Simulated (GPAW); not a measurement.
# SnO (Romarchite): changed settings of a GW run in GPAW

A base run on SnO (Romarchite), then changed inputs.

Program: GPAW 26.7.0. Level of theory: LDA and many-body steps on it, plane waves. Results are calculated unless marked as measured.

**1. The structure**

It takes space group P4/nmm (No. 129, tetragonal). Conventional cell: a = 3.799 Å, b = 3.799 Å, c = 4.841 Å, α = 90.00°, β = 90.00°, γ = 90.00°. Nearest to Sn lie 4 O at 2.22 Å. Nearest to O lie 4 Sn at 2.22 Å. Farther neighbours and most contacts between anions are not listed.

Structure file:

```cif
data_structure
_symmetry_space_group_name_H-M 'P4/nmm:1'
_symmetry_Int_Tables_number 129
_cell_length_a 3.7986
_cell_length_b 3.7986
_cell_length_c 4.8408
_cell_angle_alpha 90.000
_cell_angle_beta 90.000
_cell_angle_gamma 90.000
_cell_volume 69.85
loop_
_atom_site_label
_atom_site_type_symbol
_atom_site_symmetry_multiplicity
_atom_site_Wyckoff_symbol
_atom_site_fract_x
_atom_site_fract_y
_atom_site_fract_z
_atom_site_occupancy
Sn1 Sn 2 c 0.50000 0.00000 0.23690 1
O1 O 2 a 0.00000 0.00000 0.00000 1
```

The cell and positions come from the Crystallography Open Database and are kept as given unless a step says otherwise.

**2. Base**

This step: GPAW 26.7.0; G0W0 on LDA, plane waves, PAW.

G0W0 replaces the xc potential by the self-energy, built once from these orbitals. Only a window of levels is corrected, while the sums run over the empty bands that the input names.

The input, run.py:

```python
import json
import numpy as np
from gpaw.mpi import world
from gpaw.response.g0w0 import G0W0

gw = G0W0('full.gpw',
    filename='gw',
    kpts=[0, 15],
    bands=(18, 22),
    ecut=75,
    nbands=103,
    integrate_gamma='WS',
    ppa=True)
gw.calculate()
res = {mode: {k: v for k, v in r.items() if k != 'sigma_eskwn'}
       for mode, r in gw.all_results.items()}

if world.rank == 0:
    with open('result.json', 'w') as f:
        json.dump(res, f, default=lambda x: x.tolist())
```

The run is started by

```
$ mpirun -n 8 gpaw python run.py
```

Numbers of over 12 decimals in the logs are rounded to 6 here.

Log:

```text
Using integrator: PointIntegrator
FrequencyGridDescriptor(from 0.000+0.000j to 0.000+27.211j eV, 2 points)
Nonperiodic BCs:  [False False False]
Using integrator: PointIntegrator
FrequencyGridDescriptor(from 0.000+0.000j to 0.000+27.211j eV, 2 points)
Nonperiodic BCs:  [False False False]
  ___  _ _ _
 |   || | | |
 | | || | | |
 |__ ||_____|
 |___|

BZ k-points: Symmetries present (total): 8

  [... matrices ...]
64 k-points: 4 x 4 x 4 Monkhorst-Pack grid + [1/8,1/8,1/8]
18 k-points in the irreducible part of the Brillouin zone
       k-points in crystal coordinates                weights
   0:     0.00000000    0.00000000    0.00000000          1/64
   1:     0.00000000    0.00000000    0.25000000          2/64
   2:     0.00000000    0.00000000    0.50000000          1/64
   3:     0.25000000    0.00000000    0.00000000          4/64
   4:     0.25000000    0.00000000    0.25000000          8/64
   5:     0.25000000    0.00000000    0.50000000          4/64
   6:     0.25000000    0.25000000    0.00000000          4/64
   7:     0.25000000    0.25000000    0.25000000          8/64
   8:     0.25000000    0.25000000    0.50000000          4/64
   9:     0.50000000    0.00000000    0.00000000          2/64
          ...
  17:     0.50000000    0.50000000    0.50000000          1/64

Distributing spins, k-points and bands (1 x 2 x 4) over 8 processes
Number of blocks: 1

Quasi particle states:
k-points (IBZ indices): [0, 15]
Band range: (18, 22)
  [... matrices ...]
Computational parameters:
Plane wave cut-off: 75 eV
Number of bands: 103
Coulomb cutoff: None
Broadening: 0.1 eV

fxc modes: GW
Kernel: RPA
Using Godby-Needs plasmon-pole approximation:
  Fitting energy: i*E0, E0 = 1.000 Hartree
Summing all q:

Calculating screened Coulomb potential
No Coulomb truncation
FrequencyGridDescriptor(from 0.000+0.000j to 0.000+27.211j eV, 2 points)
Removing empty qpoint cache files...

Calculating chi0 body with:
    Ground state adapter containing:
    Number of spins: 1
    Number of kpoints: 64
    Number of irreducible kpoints: 18
    Number of completely occupied states: 20
    Number of partially occupied states: 20
    Occupied states memory: 4.921875 M / cpu

    Linear response parametrization:
    q_c: [0.0, 0.0, 0.0]
    Number of frequency points: 2
    Planewave cutoff: 75.0
    Number of bands: 103
    Number of planewaves: 99
    Broadening (eta): 1e-06
    comm.size: 8
    kncomm.size: 8
    blockcomm.size: 1

    Memory estimate of potentially large arrays:
        chi0_wGG: 0.299103 M / cpu
Integrating chi0 body.

Symmetries of q_c:
    Direct symmetries (Uq -> q): 8
    Indirect symmetries (TUq -> q): 8
In total 16 allowed symmetries.

  [... matrices ...]
18 groups of equivalent kpoints. 71.875% reduction.

Integral kind: response function
Integrating chi0 head and wings.

Symmetries of q_c:
    Direct symmetries (Uq -> q): 8
    Indirect symmetries (TUq -> q): 8
In total 16 allowed symmetries.

  [... matrices ...]
18 groups of equivalent kpoints. 71.875% reduction.

Integral kind: response function wings

Calculating chi0 body with:
    Ground state adapter containing:
    Number of spins: 1
    Number of kpoints: 64
    Number of irreducible kpoints: 18
    Number of completely occupied states: 20
    Number of partially occupied states: 20
    Occupied states memory: 4.921875 M / cpu

    Linear response parametrization:
[... the further q-points ...]

Results:
f:      Occupation numbers
eps:     KS-eigenvalues [eV]
vxc:     KS vxc [eV]
exx:     Exact exchange [eV]
sigma:   Self-energies [eV]
dsigma:  Self-energy derivatives
Z:       Renormalization factors
qp:      QP-energies [eV]

k-point 0 (0): (0.000, 0.000, 0.000)                GW
band       f     eps     vxc     exx   sigma  dsigma       Z      qp
                                                                   GW
  18   1.000   3.244 -20.965 -25.856   5.159  -0.356   0.737   3.441
  19   1.000   6.426 -18.344 -18.796   1.189  -0.265   0.791   7.009
  20   0.000   8.505 -15.388 -10.511  -3.607  -0.229   0.814   9.538
  21   0.000  10.643 -13.523  -8.378  -3.973  -0.236   0.809  11.591

k-point 1 (15): (0.500, 0.500, 0.000)                GW
band       f     eps     vxc     exx   sigma  dsigma       Z      qp
                                                                   GW
  18   1.000   4.583 -15.619 -17.511   1.880  -0.263   0.792   4.574
  19   1.000   4.583 -15.619 -17.511   1.880  -0.263   0.792   4.574
  20   0.000   6.573 -11.698  -8.008  -3.085  -0.225   0.816   7.067
  21   0.000   6.573 -11.698  -8.008  -3.084  -0.225   0.816   7.067
```

It took 69 s on 8 MPI ranks of Intel Xeon Platinum 8259CL at 2.50GHz (Skylake/Cascade Lake), shared host; peak memory 3 GiB.

Numbers from this step:

- G0W0 gap on the points computed: 0.05797 eV
- least direct G0W0 gap on the computed points: 2.493 eV
- Z at the valence top: 0.7906
- Z at the conduction bottom: 0.8164
- starting gap on the mesh: 0.1472 eV
- k of the valence top: 0, 0, 0
- k of the conduction bottom: 0.5, 0.5, 0

The gap on the mesh goes from 0.15 eV to 0.06 eV, a correction of −0.09 eV.

**3. Response cutoff of 2 eV**

run.py: that of step 2 with these lines changed.

```diff
@@ -9,4 +9,4 @@
     bands=(18, 22),
-    ecut=75,
-    nbands=103,
+    ecut=2,
+    nbands=40,
     integrate_gamma='WS',
```

The run is started by

```
$ mpirun -n 8 gpaw python run.py
```

Log:

```text
Using integrator: PointIntegrator
FrequencyGridDescriptor(from 0.000+0.000j to 0.000+27.211j eV, 2 points)
Nonperiodic BCs:  [False False False]
Using integrator: PointIntegrator
FrequencyGridDescriptor(from 0.000+0.000j to 0.000+27.211j eV, 2 points)
Nonperiodic BCs:  [False False False]
  ___  _ _ _
 |   || | | |
 | | || | | |
 |__ ||_____|
 |___|

BZ k-points: Symmetries present (total): 8

  [... matrices ...]
64 k-points: 4 x 4 x 4 Monkhorst-Pack grid + [1/8,1/8,1/8]
18 k-points in the irreducible part of the Brillouin zone
       k-points in crystal coordinates                weights
   0:     0.00000000    0.00000000    0.00000000          1/64
   1:     0.00000000    0.00000000    0.25000000          2/64
   2:     0.00000000    0.00000000    0.50000000          1/64
[...]
9:     0.50000000    0.00000000    0.00000000          2/64
          ...
  17:     0.50000000    0.50000000    0.50000000          1/64

Distributing spins, k-points and bands (1 x 2 x 4) over 8 processes
Number of blocks: 1

Quasi particle states:
k-points (IBZ indices): [0, 15]
Band range: (18, 22)
  [... matrices ...]
Computational parameters:
Plane wave cut-off: 2 eV
Number of bands: 40
Coulomb cutoff: None
Broadening: 0.1 eV

fxc modes: GW
Kernel: RPA
Using Godby-Needs plasmon-pole approximation:
  Fitting energy: i*E0, E0 = 1.000 Hartree
Summing all q:

Calculating screened Coulomb potential
No Coulomb truncation
FrequencyGridDescriptor(from 0.000+0.000j to 0.000+27.211j eV, 2 points)
Removing empty qpoint cache files...

Calculating chi0 body with:
    Ground state adapter containing:
    Number of spins: 1
    Number of kpoints: 64
    Number of irreducible kpoints: 18
    Number of completely occupied states: 20
    Number of partially occupied states: 20
    Occupied states memory: 4.921875 M / cpu

    Linear response parametrization:
    q_c: [0.0, 0.0, 0.0]
    Number of frequency points: 2
    Planewave cutoff: 2.0
    Number of bands: 40
    Number of planewaves: 1
    Broadening (eta): 1e-06
    comm.size: 8
    kncomm.size: 8
    blockcomm.size: 1

    Memory estimate of potentially large arrays:
        chi0_wGG: 3.0517578125e-05 M / cpu
Integrating chi0 body.

Symmetries of q_c:
    Direct symmetries (Uq -> q): 8
    Indirect symmetries (TUq -> q): 8
In total 16 allowed symmetries.

  [... matrices ...]
18 groups of equivalent kpoints. 71.875% reduction.

Integral kind: response function
Integrating chi0 head and wings.

Symmetries of q_c:
    Direct symmetries (Uq -> q): 8
    Indirect symmetries (TUq -> q): 8
In total 16 allowed symmetries.

  [... matrices ...]
18 groups of equivalent kpoints. 71.875% reduction.

Integral kind: response function wings

Calculating chi0 body with:
    Ground state adapter containing:
    Number of spins: 1
    Number of kpoints: 64
    Number of irreducible kpoints: 18
    Number of completely occupied states: 20
    Number of partially occupied states: 20
    Occupied states memory: 4.921875 M / cpu

    Linear response parametrization:
    q_c: [0.0, 0.0, 0.25]
    Number of frequency points: 2
    Planewave cutoff: 2.0
    Number of bands: 40
    Number of planewaves: 1
    Broadening (eta): 1e-06
    comm.size: 8
    kncomm.size: 8
    blockcomm.size: 1

    Memory estimate of potentially large arrays:
        chi0_wGG: 3.0517578125e-05 M / cpu
Integrating chi0 body.

Symmetries of q_c:
    Direct symmetries (Uq -> q): 4
    Indirect symmetries (TUq -> q): 4
In total 8 allowed symmetries.

  [... matrices ...]
24 groups of equivalent kpoints. 62.5% reduction.

Integral kind: response function

[... 4 further calls ...]

--- the script ended with ---
ValueError: zero-size array to reduction operation maximum which has no identity
```

Run time: 21 s. Hardware: 8 MPI ranks; peak memory 2.4 GiB.

The run stopped with an error after 21 s.

The program's words: ValueError: zero-size array to reduction operation maximum which has no identity

The fault put into this input: response cutoff of 2 eV.

**4. The runs together**

Times are wall times on 8 MPI ranks of Intel Xeon Platinum 8259CL at 2.50GHz (Skylake/Cascade Lake), shared host, good to a factor of about two.

```csv
run,mesh,bands,screening cutoff (eV),DFT gap (eV),gap on the mesh (eV),direct (eV),time
base,4×4×4,103,75,0.147,0.058,2.493,69 s
```

**5. What came out**

- base: 0.058 eV
- known limits: not at the basis limit; no spin-orbit coupling; coarse k mesh

**Reading.** Bands and cutoff are finite, so the gap is not at the basis limit. The miss can reach some tenths of an eV and take either sign; the mesh is an error of its own. These stock PAW sets were not made for GW. In the G0W0 run levels were corrected at 2 k points alone, so a gap called «on the mesh» is the least over those, and an edge elsewhere would be missed. The 4×4×4 mesh is coarse for this cell, which bears on the long-range parts of exchange and screening. The many-body steps are scalar-relativistic: spin-orbit coupling is not in them.

[Paths, hosts, dates, memory and timing lines, banners, echoed tables and standing remarks are left out of the program output.]

[Logs are printed without paths, hosts, clocks, repeated set-up lines and the standing remarks that a program may print on its own settings, such as how far it seeks lower states.]

[Runs of the session that timed out or met a known fault of the program may be left out.]

[Hosts, paths, dates, database ids (printed as entryN), source tags and the programs' standing remarks are cut or masked in the printed files.]
